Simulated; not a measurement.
# In (I4/mmm, 1 atom in the cell): from the cell to its phonons, part 2 of 2

Aim: the vibrations of In (I4/mmm, 1 atom in the cell), their spectra, and whether the structure is stable.

DFT PBEsol, scalar-relativistic, plane waves, PAW.

So far. Step 3 (Relaxing to small forces for the phonons): The forces vanish by symmetry and the pressure is 0.003 GPa, within the tolerances set. The cell now holds 25.55 Å³/atom. The relaxed cell has a = 3.220, c = 4.928 Å (conventional setting).

**4. Phonons on a q mesh**

Stability and thermal properties need the whole zone. Linear response on a 4×4×4 q mesh gives force constants as far as a supercell of that size would.

The input, input.yaml:

```yaml
crystal:
  lattice:
    - [-1.6098842417, 1.6098842417, 2.4641765886]
    - [1.6098842417, -1.6098842417, 2.4641765886]
    - [1.6098842417, 1.6098842417, -2.4641765886]
  atoms:
    - { symbol: In, position: [0.0, 0.0, 0.0] }
kpoints:
  mp_grid: { grid: [24, 24, 24] }
hamiltonian:
  xc: pbesol
scf:
  occupations: { method: methfessel_paxton, width: 0.2 }
output:
  eigenvalues: true
phonons:
  method: dfpt
  qmesh: [4, 4, 4]
  temperatures: { t_max: 1000, t_step: 50 }
  qpath:
    path:
      - [[0.0, 0.0, 0.0], [0.0, 0.0, 0.5], [0.25, 0.25, 0.25], [0.0, 0.5, 0.0], [0.0, 0.0, 0.0], [0.5, 0.5, -0.5], [0.35670522, 0.64329478, -0.35670522]]
      - [[-0.35670522, 0.35670522, 0.35670522], [0.0, 0.0, 0.0]]
      - [[0.0, 0.0, 0.5], [-0.21341043, 0.21341043, 0.5]]
      - [[0.5, 0.5, -0.21341043], [0.5, 0.5, -0.5]]
    npoints: 10
```

Run with:

```sh
> dft run input.yaml --threads 4 --pin off --max-ram 7168MiB --backend cpu --events-out ev --progress --plain --runs-dir out
```

Numbers of over 12 decimals in the logs are rounded to 6 here.

The log of the run:

```text
[...]
Crystal: 1 atoms, lattice volume = 25.546 Å³
Basis set: ecut = 420 eV, 517 PW (Γ), exchange–correlation on 48×48×48 points (8 copies of the dense FFT grid, shifted against one another)
Bands: 11, of which v1, the nominal top of the filled ones, is band 7 counted from 1 (6 counted from 0)
Symmetry: 16 space group operations
k-points: 1063 of 13824
[...]
SCF iter   1: F=—  HF=-5525.410660 eV  |F-HF|=—  |Δ(HF+E_count)|=         —  Δρ=3.23e-3  dr2=2.52e-3  ethr=1.77e-3  ⟨swp⟩=5.0  Hψ=63111  notcnv=0
[...]
SCF iter   7: F=-5525.408645 eV  HF=-5525.408645 eV  |F-HF|=1.82e-12  |Δ(HF+E_count)|=  3.64e-11  S|Δr|=    0.00e0  Δρ=2.04e-7  dr2=5.35e-12  ethr=1.00e-12  ⟨swp⟩=7.4  Hψ=61360  notcnv=0
SCF 1 converged in 7 iterations: F = -5525.408645 eV  dr2 = 5.35e-12
[...]
NSCF: frozen V_eff on 1063 k-points
WARN: eigensolver did not converge in 26 slots of this pass, the one above among them; of largest residual over every band (k=2): 1 band(s) unlocked (lowest unlocked band 10, counted from 0; max residual 2.56e-3 eV among the unlocked bands, 2.56e-3 eV over every band); of lowest unlocked band (k=0): band 10
[...]
DFPT response loops at q = (0, 0, 0) (fractional): preconditioner auto → Kerker (q_TF=auto, 2.438 Å⁻¹) (partly filled bands, converged f_vac=0.000); β = 1.00, the filter's whole step (`scf.mixing.beta` (0.50) is not read by the response loops under this deck's `scf.mixing.preconditioner`; to damp them name `kerker` or `kerker_dos`, under which they read `scf.mixing.beta`, and type it under 1.00, their step now; both keys bind the ground state too); Broyden in place of MSR1
[...]
phonons.qmesh, q = [0.0000, 0.2500, 0.2500]: its response loops start from zero, take more passes and end by a threshold: the memory limit or budget leaves too little room for the subspace of the ground state's own states beside the solves, or none could be made (phonons.method)
[...]
SCF converged after 7 iterations
[...]
Free energy (F): -5525.408645 eV
[...]
Internal energy: -5525.409573 eV  (E = F + TS)
E sigma→0 (E₀):  -5525.408877 eV
Entropy (-TS):   0.000927 eV (0.927 meV/atom)
Fermi energy:    10.422041 eV
[...]
--- Band table (eV; the first three rows and the last of 1063) ---
  k-point 0: bands = [... 3 lower, -4.0351, -3.9156, 0.6956, 21.1566, 21.1566, 21.3496, 22.0553, 24.5818]
  k-point 1: bands = [... 3 lower, -4.0328, -3.9192, 0.7498, 20.7645, 20.9428, 20.9568, 21.7868, 25.0239]
  k-point 2: bands = [... 3 lower, -4.0268, -3.9293, 0.9131, 19.9218, 20.1230, 20.4103, 21.2222, 25.9201]
  k-point 1062: bands = [... 3 lower, -3.7759, -3.7759, 7.4402, 7.6194, 15.2597, 15.2597, 18.7789, 18.8192]
--- Phonons (Γ-DFPT): 2 representative perturbations + reference (Σ response iterations 4) ---
  ASR residual: 8.850e-5 → 0.000e0 eV/Å²; symmetrization residual: 2.425e-12 eV/Å²
  ASR residual per site (eV/Å²): 8.85e-5
  Γ frequencies (cm⁻¹): 0.00 0.00 0.00
--- Phonons (arbitrary-q DFPT): 13 irreducible q on the 4×4×4 mesh ---
  q = [0.0000, 0.0000, 0.0000] (star 1, of the zone-centre solve; hermiticity 1.20e-8, symmetrization 2.41e-8): -0.00 -0.00 0.00
  q = [0.0000, 0.0000, 0.2500] (star 4, 2 solved perturbations in 10956 linear systems a pass and spin channel, the states on 7200 of 13824 k-point pairs; hermiticity 3.02e-13, symmetrization 2.94e-12): 35.10 47.77 81.76
[...]
q = [0.0000, 0.2500, 0.0000] (star 8, 3 solved perturbations on 7200 of 13824 k-point pairs; hermiticity 1.15e-5, symmetrization 3.88e-13): 21.15 24.72 77.26
[...]
sum rule: each row above includes the acoustic sum rule's correction from the zone centre's row sums; it moved no ω² by more than (0.46 cm⁻¹)²
  mesh force constants: q→R imaginary residual 0.00e0; ASR residual 8.850e-5 → 0.000e0 eV/Å²; symmetrization residual 8.882e-16 eV/Å²
  interpolated dispersion: 94 rows × 3 modes
  density of states and harmonic sums: on the 24×24×28 q-mesh, interpolated from the force constants of a 4×4×4 supercell (no non-analytic term)
  largest difference from the sums on the solved wave vectors: F 1.11e-2 eV, S 1.48e-5 and C_V 3.69e-6 eV/K
  zero-point energy: 0.012197 eV/cell   skipped modes (ω ≤ 0): 21, of them read as no rigid motion or as one in doubt: 18 (3.844e-3 modes/cell left out, lowest -6.51 cm⁻¹)   left out of the sums: 1.34e-3 of the cell's modes: C_V's classical limit lies that fraction below 3 k_B per atom; for a crystal, a wire or a layer, F and S can be off by more, and a phonons.interpolated_qmesh denser along its periods is the remedy for the sampling
```

It took 22 min on 4 threads of Arm Neoverse V1, shared host; peak memory 5.5 GiB; 86 min of CPU time.

Reading the cycles: dr2 is the Hartree energy of the density residual (eV), the measure of convergence; HF is the Harris–Foulkes estimate of the energy, which meets the free energy F at convergence.

Numbers from this step:

```
sum-rule residual before enforcement                    : 8.85e-5 eV/Å²
lowest frequency on the path                            : -5.521 cm⁻¹
highest frequency on the path or at a solved wavevector : 118.2 cm⁻¹
lowest mode on the q mesh (acoustic modes at Γ apart)   : 21.15 cm⁻¹
```

Frequencies (cm⁻¹) solved at each irreducible wavevector; negative means imaginary. Frequencies by wavevector, by row:

```
q in reciprocal lattice units  star  mode 1  mode 2  mode 3
                        0 0 0     1       0       0       0
                     0 0 0.25     4    35.1    47.8    81.8
                     0 0 -0.5     2    47.8    77.1   115.5
                     0 0.25 0     8    21.1    24.7    77.3
                  0 0.25 0.25    16    48.5    69.3   107.9
                     0 -0.5 0     4    24.6    36.9   118.2
                  0 -0.5 0.25     8    38.9    71.3    93.7
               0.25 0.25 0.25     2      55    99.5    99.5
              0.25 0.25 -0.25     2    31.4    31.4      78
               0.25 -0.5 -0.5     8    37.2    70.7   100.1
              0.25 -0.25 0.25     4    27.6    67.8   104.2
              0.25 -0.25 -0.5     4    67.9    81.9    91.5
               -0.5 -0.5 -0.5     1      50      50   108.8
```

Interpolated from a 4×4×4 q mesh. The phonon branches at the labelled points (cm⁻¹):

```
     point  branch 1  branch 2  branch 3
         Γ         0         0         0
   halfway        35        48        82
         X        48        77       116
   halfway        52        85       111
         P        55       100       100
   halfway        46        71       110
         N        25        37       118
   halfway        21        25        77
         Γ         0         0         0
   halfway        31        31        78
         M        50        50       109
   halfway        47        67       104
         S        39        92        93
jump to S0        39        92        93
   halfway        23        42        88
         Γ         0         0         0
 jump to X        48        77       116
   halfway        56        75       111
         R        70        75        98
jump to G′        70        75        98
   halfway        58        69        99
         M        50        50       109
```

The phonon branches as a text plot (rows in cm⁻¹; labels by their first letter):

```
    116 |       ***       ***                           **
    110 |          *     *   *             **             *     *
    105 |           *  **                 *  *   *             *
    100 |      *     **       *               * * *        *  *
     95 |     *      *                   *     *            *
     90 |           *  *                *      *   *         *
     85 |                                     * *
     80 |    *   ***    *      *       *         *      *   **
     74 |       *                                   *    **
     69 |   *                                *             ** *
     64 |      *                *     *                      *
     59 |     *          *                           *    *   **
     54 |  *        ***                     *     *            *
     49 |    * *****   ** *      *        ****          **      *
     43 |     *          *               *    *    *
     38 | * *             ***           *      *      *
     33 |    *               **      * *        **
     28 |  *               *                      * *
     23 |   *               ****      *            **
     18 |**                     * * *                * *
     13 |  *                     *   *               **
      7 |*                        * *                  *
      2 |                         **
     -3 |**                                           **
         Γ       X   P      N      Γ       M  S|S      Γ|XR|G   M
```

Tetrahedra on a 24×24×28 mesh, mean over bins of 1 cm-1. Interpolated from a 4×4×4 q mesh. The phonon density of states by wavenumber; read off at these points:

```
wavenumber (cm⁻¹)  phonon density of states (1/cm⁻¹/cell)
            -5.00                                  5.5e-4
            -2.50                                  4.9e-4
             0.00                                  5.9e-4
             2.50                                  7.2e-4
             5.00                                 0.00101
             7.50                                 0.00161
            10.00                                 0.00259
            12.50                                 0.00378
            15.00                                 0.00518
            17.50                                 0.00718
            20.00                                 0.00939
            22.50                                  0.0135
            25.00                                  0.0234
            27.50                                  0.0282
            30.00                                  0.0299
            32.50                                  0.0320
            35.00                                  0.0351
            37.50                                  0.0415
            40.00                                  0.0431
            42.50                                  0.0447
            45.00                                  0.0470
            47.50                                  0.0511
            50.00                                  0.0633
            50.50                                  0.0644
            52.50                                  0.0421
            55.00                                  0.0298
            57.50                                  0.0259
            60.00                                  0.0244
            62.50                                  0.0233
            65.00                                  0.0227
            67.50                                  0.0226
            70.00                                  0.0227
            72.50                                  0.0241
            75.00                                  0.0263
            77.50                                  0.0265
            80.00                                  0.0240
            82.50                                  0.0226
            85.00                                  0.0205
            87.50                                  0.0175
            90.00                                  0.0175
            92.50                                  0.0209
            95.00                                  0.0282
            97.50                                  0.0326
           100.00                                  0.0354
           102.50                                  0.0398
           105.00                                  0.0508
           105.50                                  0.0547
           107.50                                  0.0510
           110.00                                  0.0293
           112.50                                  0.0202
           115.00                                  0.0113
           117.50                                 0.00323
```

Second derivatives of the energy by pair, one row for each kind of neighbour of each atom listed. Each entry sums the pair over the periodic images of the supercell that the q mesh stands for, and in a polar crystal it holds the long-range dipole part too. Force constants by pair, by row:

```
atom  neighbour  distance (Å)  third of the trace (eV/Å²)  along the pair's line (eV/Å²)
 In1     itself             0                       2.157                              –
 In1         In          3.22                     -0.2472                        -0.9908
 In1         In         3.355                     -0.1611                        -0.6816
 In1         In         4.553                     -0.0151                         -0.047
 In1         In         4.928                     -0.0089                        -0.0318
 In1         In         5.656                      0.0047                         0.0249
 In1         In         5.887                       0.007                         0.0234
 In1         In          6.44                      0.0172                         0.0312
 In1         In          6.71                     -0.0065                         -0.011
```

Symmetry leaves 13 wavevectors to solve. The lowest mode among them, the acoustic zeros apart, lies at q = (0, 0.25, 0) and is real, 21.1 cm⁻¹. Between them the interpolated path dips to 6i cm⁻¹.

**5. Results**

* space group after relaxation (within 0.01 Å): I4/mmm
* volume per atom: 25.5 Å³
* electronic character: no gap on this mesh
* lowest mode on the q mesh (acoustic modes at Γ apart): 21.1 cm⁻¹
* highest frequency on the path or at a solved wavevector: 118 cm⁻¹
* imaginary modes on the 4×4×4 q mesh: none

**Reading.** No mode is imaginary at the 13 irreducible wavevectors solved, but between them the interpolated path dips to 5.5i cm⁻¹, so stability is not settled. With no gap, or one that is small against the smearing, the frequencies hang on the k mesh and the smearing, most of all near Kohn anomalies. A phonon run warned that its eigensolver left some bands unconverged in a pass. These are harmonic frequencies at zero temperature: anharmonic shifts, linewidths and thermal expansion are left out.

[Logs are printed without paths, hosts, clocks, repeated set-up lines and the standing remarks that a program may print on its own settings, such as how far it seeks lower states.]

[Hosts, paths, dates, database ids (printed as entryN), source tags and the programs' standing remarks are cut or masked in the printed files.]
